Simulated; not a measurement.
# SrCl2 (Fm-3m): a volume series of phonon spectra, part 3 of 4

Aim: how the vibrations of SrCl2 shift with volume, and the expansion that follows.

DFT PBE, scalar-relativistic, plane waves, PAW.

So far, highest frequency (cm⁻¹): step 5 (lattice dynamics at this volume, V/V0 1) 217.

### 8. Single point at a scaled cell, V/V0 0.985

Symmetry fixes every atom, so a single point at the scaled cell gives the energy and pressure of this member.

The cell differs from the one that the last finished run ended in (a 5.003 → 4.954 Å, b 5.003 → 4.954 Å, c 5.003 → 4.954 Å).

File input.yaml:

```yaml
crystal:
  lattice:
    - [0.0, 3.50278866, 3.50278866]
    - [3.50278866, 0.0, 3.50278866]
    - [3.50278866, 3.50278866, 0.0]
  atoms:
    - { symbol: Sr, position: [0.0, 0.0, 0.0] }
    - { symbol: Cl, position: [0.25, 0.25, 0.25] }
    - { symbol: Cl, position: [0.75, 0.75, 0.75] }
kpoints:
  mp_grid: { grid: [6, 6, 6] }
hamiltonian:
  xc: pbe
scf:
  occupations: { method: fixed }
output:
  forces: true
  stress: true
  eigenvalues: true
```

Command:

```bash
$ dft run input.yaml --threads 4 --pin off --max-ram 8192MiB --backend cpu --events-out ev --progress --plain --runs-dir out
```

Numbers of over 12 decimals in the logs are rounded to 6 here.

Output:

```text
[...]
Crystal: 3 atoms, lattice volume = 85.955 Å³
Basis set: ecut = 420 eV, 1687 PW (Γ), exchange–correlation on 72×72×72 points (8 copies of the dense FFT grid, shifted against one another)
Bands: 16, of which v1, the nominal top of the filled ones, is band 12 counted from 1 (11 counted from 0)
Symmetry: 48 space group operations
[...]
k-points: 16 of 216
[...]
P = ⅓ Tr σ = 0.5295 GPa (5.295 kbar)
--- Band table (eV; the first three rows and the last of 16) ---
  k-point 0: bands = [... 8 lower, 0.9067, 2.6527, 2.6527, 2.6527, 8.2770, 9.0887, 9.0887, 11.9340]
  k-point 1: bands = [... 8 lower, 1.0856, 2.3482, 2.5077, 2.5077, 8.8636, 9.2903, 9.2903, 10.9590]
  k-point 2: bands = [... 8 lower, 1.4255, 1.8398, 2.1847, 2.1847, 9.6050, 9.6050, 9.7859, 10.9288]
  k-point 15: bands = [... 8 lower, 1.4545, 2.1728, 2.6533, 2.9138, 8.9496, 10.0636, 10.2270, 10.3798]
[key lines of the parts left out:]
SCF converged after 6 iterations
Free energy (F): -5710.729847 eV
Fermi energy:    2.982082 eV
```

Elapsed: 0.5 s, on 4 threads of Arm Neoverse V1, shared host; peak memory 0.31 GiB; 1.6 s of CPU time.

The run ends at a pressure of 0.53 GPa.

### 9. Lattice dynamics at this volume, V/V0 0.985

Phonons at this volume give one point of F(V, T); meshes stay fixed along the series.

input.yaml, the sections that differ from step 8:

```yaml
output:
  eigenvalues: true
phonons:
  method: dfpt
  dielectric: true
  rigid_motions: translations
  qmesh: [2, 2, 2]
  temperatures: { t_max: 1000, t_step: 50 }
  qpath:
    path:
      - [[0.0, 0.0, 0.0], [0.5, 0.0, 0.5], [0.625, 0.25, 0.625]]
      - [[0.375, 0.375, 0.75], [0.0, 0.0, 0.0], [0.5, 0.5, 0.5], [0.5, 0.25, 0.75], [0.5, 0.0, 0.5]]
    npoints: 10
# crystal, kpoints, hamiltonian, scf: as in step 8
```

Output:

```text
[...]
Crystal: 3 atoms, lattice volume = 85.955 Å³
Basis set: ecut = 420 eV, 1687 PW (Γ), exchange–correlation on 72×72×72 points (8 copies of the dense FFT grid, shifted against one another)
Bands: 16, of which v1, the nominal top of the filled ones, is band 12 counted from 1 (11 counted from 0)
Symmetry: 48 space group operations
[...]
ω (cm⁻¹)  modes    IR ((D/Å)²/amu)
[...]
220.56      1             3.6689
  optical modes at Γ + LO–TO along q̂ = [0.0000, 0.0000, 1.0000]:
      ω (cm⁻¹)  modes    IR ((D/Å)²/amu)
        131.32      2             7.3378
        175.35      3             0.0000
        220.56      1             3.6689
--- Phonons (arbitrary-q DFPT): 3 irreducible q on the 2×2×2 mesh ---
[...]
interpolated dispersion: 63 rows × 9 modes
[...]
[key lines of the parts left out:]
SCF converged after 8 iterations
Free energy (F): -5710.729847 eV
Fermi energy:    2.981999 eV
```

Wall time 20 s (4 threads); peak memory 0.58 GiB.

LO-TO term included. The phonon branches at the labelled points (cm⁻¹):

```csv
point,branch 1,branch 2,branch 3,branch 4,branch 5,branch 6,branch 7,branch 8,branch 9
Γ,0,0,0,131,131,175,175,175,221
halfway,46,46,101,117,117,135,181,181,215
X,67,77,77,94,94,147,183,183,205
halfway,70,77,84,98,100,143,181,182,203
U,77,78,100,109,110,133,176,179,199
jump to K,77,78,100,109,110,133,176,179,199
halfway,53,61,92,116,147,154,161,180,200
Γ,0,0,0,131,131,175,175,175,221
halfway,48,48,77,135,135,168,168,169,203
L,65,65,124,151,151,151,151,163,173
halfway,72,86,107,117,124,151,154,185,187
W,83,83,86,112,112,150,150,193,194
halfway,73,80,88,92,112,139,174,186,202
X,67,77,77,94,94,147,183,183,205
```

The phonon branches as a text plot (rows in cm⁻¹):

```
    216 |********                 *********
    207 |        *******         *         **                 ***
    198 |               ****   **            *           *****
    188 |                   ***               *      ***** ****
    179 |********************************      **  ***        ***
    170 | **               **    *****   *****   ***        **
    161 |   *                ** **           *****
    152 |    **      *         **               ************    *
    142 |         *** ***   **** *            **  **       *  **
    133 |**    * *       *** **   ************      *       **
    124 |  ****             *    ****           ********    *
    115 |      **          ******              *     ******* *
    106 |        ***    ********              *       * *  *  *
     97 |      *    **** **                            **   *****
     87 |    **   **   **       *            *        *********
     78 |           ***********  *          *       ** **********
     69 |         *******    ***                *******       ***
     60 |   *    *              * **       *  **
     51 |       *               **        * **
     41 |  * ***                 ****      *
     32 |   *                     ***    **
     23 | **                        **   *
     14 | *                          *  *
      5 |*                            **
         Γ           X  U|K            Γ         L        W     X
```

No mode is imaginary beyond numerical noise at the solved wavevectors. The highest zone-centre mode (no LO–TO term) moved by +2.6 % for a volume change of -1.5 %.

### 10. Single point at a scaled cell, V/V0 1.03

Symmetry fixes every atom, so a single point at the scaled cell gives the energy and pressure of this member.

The cell differs from the one that the last finished run ended in (a 4.954 → 5.028 Å, b 4.954 → 5.028 Å, c 4.954 → 5.028 Å).

input.yaml, the sections that differ from step 9:

```yaml
crystal:
  lattice:
    - [0.0, 3.5553383147, 3.5553383147]
    - [3.5553383147, 0.0, 3.5553383147]
    - [3.5553383147, 3.5553383147, 0.0]
  atoms:
    - { symbol: Sr, position: [0.0, 0.0, 0.0] }
    - { symbol: Cl, position: [0.25, 0.25, 0.25] }
    - { symbol: Cl, position: [0.75, 0.75, 0.75] }
output:
  forces: true
  stress: true
  eigenvalues: true
# kpoints, hamiltonian, scf: as in step 9
# phonons: removed
```

Output:

```text
[...]
Crystal: 3 atoms, lattice volume = 89.882 Å³
Basis set: ecut = 420 eV, 1807 PW (Γ), exchange–correlation on 72×72×72 points (8 copies of the dense FFT grid, shifted against one another)
Bands: 16, of which v1, the nominal top of the filled ones, is band 12 counted from 1 (11 counted from 0)
Symmetry: 48 space group operations
[...]
k-points: 16 of 216
[...]
P = ⅓ Tr σ = -0.9275 GPa (-9.275 kbar)
--- Band table (eV; the first three rows and the last of 16) ---
  k-point 0: bands = [... 8 lower, 0.6464, 2.2627, 2.2627, 2.2627, 7.6986, 8.6859, 8.6859, 11.4524]
  k-point 1: bands = [... 8 lower, 0.8064, 1.9761, 2.1291, 2.1291, 8.2676, 8.8658, 8.8658, 10.4561]
  k-point 2: bands = [... 8 lower, 1.1098, 1.4999, 1.8268, 1.8268, 9.1519, 9.1519, 9.2464, 10.3210]
  k-point 15: bands = [... 8 lower, 1.1355, 1.8198, 2.2736, 2.5125, 8.5294, 9.5353, 9.7265, 9.8443]
[key lines of the parts left out:]
SCF converged after 7 iterations
Free energy (F): -5710.724233 eV
Fermi energy:    2.575284 eV
```

It took 0.53 s on 4 threads; peak memory 0.31 GiB.

The run ends at a pressure of -0.93 GPa.

### 11. Lattice dynamics at this volume, V/V0 1.03

The same q-mesh and k-mesh are kept at every volume, so that much of their error can cancel in the differences.

input.yaml, the sections that differ from step 10:

```yaml
output:
  eigenvalues: true
phonons:
  method: dfpt
  dielectric: true
  rigid_motions: translations
  qmesh: [2, 2, 2]
  temperatures: { t_max: 1000, t_step: 50 }
  qpath:
    path:
      - [[0.0, 0.0, 0.0], [0.5, 0.0, 0.5], [0.625, 0.25, 0.625]]
      - [[0.375, 0.375, 0.75], [0.0, 0.0, 0.0], [0.5, 0.5, 0.5], [0.5, 0.25, 0.75], [0.5, 0.0, 0.5]]
    npoints: 10
# crystal, kpoints, hamiltonian, scf: as in step 10
```

Output:

```text
[...]
Crystal: 3 atoms, lattice volume = 89.882 Å³
Basis set: ecut = 420 eV, 1807 PW (Γ), exchange–correlation on 72×72×72 points (8 copies of the dense FFT grid, shifted against one another)
Bands: 16, of which v1, the nominal top of the filled ones, is band 12 counted from 1 (11 counted from 0)
Symmetry: 48 space group operations
[...]
ω (cm⁻¹)  modes    IR ((D/Å)²/amu)
[...]
209.58      1             3.6739
  optical modes at Γ + LO–TO along q̂ = [0.0000, 0.0000, 1.0000]:
      ω (cm⁻¹)  modes    IR ((D/Å)²/amu)
        114.92      2             7.3477
        162.51      3             0.0000
        209.58      1             3.6739
--- Phonons (arbitrary-q DFPT): 3 irreducible q on the 2×2×2 mesh ---
[...]
interpolated dispersion: 63 rows × 9 modes
[...]
[key lines of the parts left out:]
SCF converged after 8 iterations
Free energy (F): -5710.724233 eV
Fermi energy:    2.575212 eV
```

It took 20 s on 4 threads; peak memory 0.6 GiB; 78 s of CPU time.

No mode is imaginary beyond numerical noise at the solved wavevectors. The highest zone-centre mode (no LO–TO term) moved by -4.9 % for a volume change of +3.0 %.

### 12. Single point at a scaled cell, V/V0 0.97

Symmetry fixes every atom, so a single point at the scaled cell gives the energy and pressure of this member.

File input.yaml:

```yaml
crystal:
  lattice:
    - [0.0, 3.4849169783, 3.4849169783]
    - [3.4849169783, 0.0, 3.4849169783]
    - [3.4849169783, 3.4849169783, 0.0]
  atoms:
    - { symbol: Sr, position: [0.0, 0.0, 0.0] }
    - { symbol: Cl, position: [0.25, 0.25, 0.25] }
    - { symbol: Cl, position: [0.75, 0.75, 0.75] }
kpoints:
  mp_grid: { grid: [6, 6, 6] }
hamiltonian:
  xc: pbe
scf:
  occupations: { method: fixed }
output:
  forces: true
  stress: true
  eigenvalues: true
  write_density: true
  write_potential: true
  elf: true
  volumetric_format: npy
```

Output:

```text
[...]
Crystal: 3 atoms, lattice volume = 84.646 Å³
Basis set: ecut = 420 eV, 1639 PW (Γ), exchange–correlation on 72×72×72 points (8 copies of the dense FFT grid, shifted against one another)
Bands: 16, of which v1, the nominal top of the filled ones, is band 12 counted from 1 (11 counted from 0)
Symmetry: 48 space group operations
[...]
k-points: 16 of 216
[...]
P = ⅓ Tr σ = 1.1011 GPa (11.011 kbar)
--- Band table (eV; the first three rows and the last of 16) ---
  k-point 0: bands = [... 8 lower, 0.9989, 2.7916, 2.7916, 2.7916, 8.4817, 9.2288, 9.2288, 12.1037]
  k-point 1: bands = [... 8 lower, 1.1848, 2.4809, 2.6426, 2.6426, 9.0738, 9.4384, 9.4384, 11.1347]
  k-point 2: bands = [... 8 lower, 1.5383, 1.9610, 2.3122, 2.3122, 9.7633, 9.7633, 9.9712, 11.1460]
  k-point 15: bands = [... 8 lower, 1.5685, 2.2985, 2.7883, 3.0566, 9.0969, 10.2492, 10.4020, 10.5678]
[key lines of the parts left out:]
SCF converged after 6 iterations
Free energy (F): -5710.723218 eV
Fermi energy:    3.126920 eV
```

Run time: 0.66 s. Hardware: 4 threads; peak memory 0.3 GiB; 2.2 s of CPU time.

The run ends at a pressure of 1.10 GPa.

### 13. Phonons, V/V0 0.97

Phonons at this volume give one point of F(V, T); meshes stay fixed along the series.

input.yaml, the sections that differ from step 12:

```yaml
output:
  eigenvalues: true
phonons:
  method: dfpt
  dielectric: true
  rigid_motions: translations
  qmesh: [2, 2, 2]
  temperatures: { t_max: 1000, t_step: 50 }
  qpath:
    path:
      - [[0.0, 0.0, 0.0], [0.5, 0.0, 0.5], [0.625, 0.25, 0.625]]
      - [[0.375, 0.375, 0.75], [0.0, 0.0, 0.0], [0.5, 0.5, 0.5], [0.5, 0.25, 0.75], [0.5, 0.0, 0.5]]
    npoints: 10
# crystal, kpoints, hamiltonian, scf: as in step 12
```

Output:

```text
[...]
Crystal: 3 atoms, lattice volume = 84.646 Å³
Basis set: ecut = 420 eV, 1639 PW (Γ), exchange–correlation on 72×72×72 points (8 copies of the dense FFT grid, shifted against one another)
Bands: 16, of which v1, the nominal top of the filled ones, is band 12 counted from 1 (11 counted from 0)
Symmetry: 48 space group operations
[...]
ω (cm⁻¹)  modes    IR ((D/Å)²/amu)
[...]
224.50      1             3.6678
  optical modes at Γ + LO–TO along q̂ = [0.0000, 0.0000, 1.0000]:
      ω (cm⁻¹)  modes    IR ((D/Å)²/amu)
        136.96      2             7.3356
        179.91      3             0.0000
        224.50      1             3.6678
--- Phonons (arbitrary-q DFPT): 3 irreducible q on the 2×2×2 mesh ---
[...]
interpolated dispersion: 63 rows × 9 modes
[...]
[key lines of the parts left out:]
SCF converged after 8 iterations
Free energy (F): -5710.723218 eV
Fermi energy:    3.126864 eV
```

Elapsed: 20 s, on 4 threads; peak memory 0.58 GiB.

LO-TO term included. The phonon branches at the labelled points (cm⁻¹):

```csv
point,branch 1,branch 2,branch 3,branch 4,branch 5,branch 6,branch 7,branch 8,branch 9
Γ,0,0,0,137,137,180,180,180,224
halfway,47,47,103,122,122,139,186,186,219
X,72,79,79,99,99,150,188,188,209
halfway,75,79,86,103,104,146,186,187,207
U,78,83,102,113,114,137,182,184,203
jump to K,78,83,102,113,114,137,182,184,203
halfway,55,62,95,121,153,158,166,184,204
Γ,0,0,0,137,137,180,180,180,224
halfway,49,49,80,141,141,173,173,173,206
L,66,66,128,155,155,157,157,166,176
halfway,74,88,112,122,126,156,158,189,192
W,85,88,91,114,114,155,155,197,199
halfway,78,82,90,97,116,143,179,191,206
X,72,79,79,99,99,150,188,188,209
```

The phonon branches as a text plot (rows in cm⁻¹):

```
    220 |********                 *********
    210 |        ********        *         **                 ***
    201 |                ****  **            *           *****
    192 |        ******      **               *      ****  ******
    182 |********      *******************     **  ***        **
    173 |  *               **    ****     *****  ***        **
    164 |   *                *****            ********     *
    154 |    **      *       ****               ***********     *
    145 |         *** ***   ***  ***        ****  **       *****
    136 |***   * *       ****       ********        *
    126 |   *****          *     ***            ********    *
    117 |       *         *******              *     * ***** *
    108 |        ***   *** **  *              *       **   *  *
     98 |      *    **** **     *            *          *   *****
     89 |    **   **   **  **                         ** ***  *
     80 |           ***********  *          *       ** **   *****
     70 |   *     ** **      ***                 ******        **
     61 |        *              * **       *  ***
     51 |      **               **        * **
     42 |  * **                  ****      *
     33 |   *                     ***    **
     23 | **                        **   *
     14 | *                          *  *
      5 |*                            **
         Γ           X  U|K            Γ         L        W     X
```

No mode is imaginary beyond numerical noise at the solved wavevectors. The highest zone-centre mode (no LO–TO term) moved by +5.2 % for a volume change of -3.0 %.

### 14. A cell at another volume, V/V0 1.05

Symmetry fixes every atom, so a single point at the scaled cell gives the energy and pressure of this member.

The cell differs from the one that the last finished run ended in (a 4.928 → 5.060 Å, b 4.928 → 5.060 Å, c 4.928 → 5.060 Å).

input.yaml, the sections that differ from step 13:

```yaml
crystal:
  lattice:
    - [0.0, 3.578202855, 3.578202855]
    - [3.578202855, 0.0, 3.578202855]
    - [3.578202855, 3.578202855, 0.0]
  atoms:
    - { symbol: Sr, position: [0.0, 0.0, 0.0] }
    - { symbol: Cl, position: [0.25, 0.25, 0.25] }
    - { symbol: Cl, position: [0.75, 0.75, 0.75] }
output:
  forces: true
  stress: true
  eigenvalues: true
# kpoints, hamiltonian, scf: as in step 13
# phonons: removed
```

Output:

```text
[...]
Crystal: 3 atoms, lattice volume = 91.627 Å³
Basis set: ecut = 420 eV, 1807 PW (Γ), exchange–correlation on 72×72×72 points (8 copies of the dense FFT grid, shifted against one another)
Bands: 16, of which v1, the nominal top of the filled ones, is band 12 counted from 1 (11 counted from 0)
Symmetry: 48 space group operations
[...]
k-points: 16 of 216
[...]
P = ⅓ Tr σ = -1.4680 GPa (-14.680 kbar)
--- Band table (eV; the first three rows and the last of 16) ---
  k-point 0: bands = [... 8 lower, 0.5382, 2.1013, 2.1013, 2.1013, 7.4575, 8.5149, 8.5149, 11.2506]
  k-point 1: bands = [... 8 lower, 0.6906, 1.8222, 1.9723, 1.9723, 8.0185, 8.6860, 8.6860, 10.2430]
  k-point 2: bands = [... 8 lower, 0.9794, 1.3595, 1.6788, 1.6788, 8.9604, 8.9604, 9.0144, 10.0702]
  k-point 15: bands = [... 8 lower, 1.0040, 1.6735, 2.1161, 2.3463, 8.3523, 9.3133, 9.5150, 9.6189]
[key lines of the parts left out:]
SCF converged after 7 iterations
Free energy (F): -5710.711131 eV
Fermi energy:    2.406817 eV
```

The job ended after 0.52 s (4 threads; peak memory 0.32 GiB).

The run ends at a pressure of -1.47 GPa.

(Part 3 of 4 ends here.)

[Logs are printed without paths, hosts, clocks, repeated set-up lines and the standing remarks that a program may print on its own settings, such as how far it seeks lower states.]

[Hosts, paths, dates, database ids (printed as entryN), source tags and the programs' standing remarks are cut or masked in the printed files.]

[A step with changed settings may run another functional than the one named; its input shows which.]

[Pressures of single members of a volume series are the stress at the run's cutoff; with an incomplete basis they can lie off −dE/dV of the same runs, and they are not shown converged.]
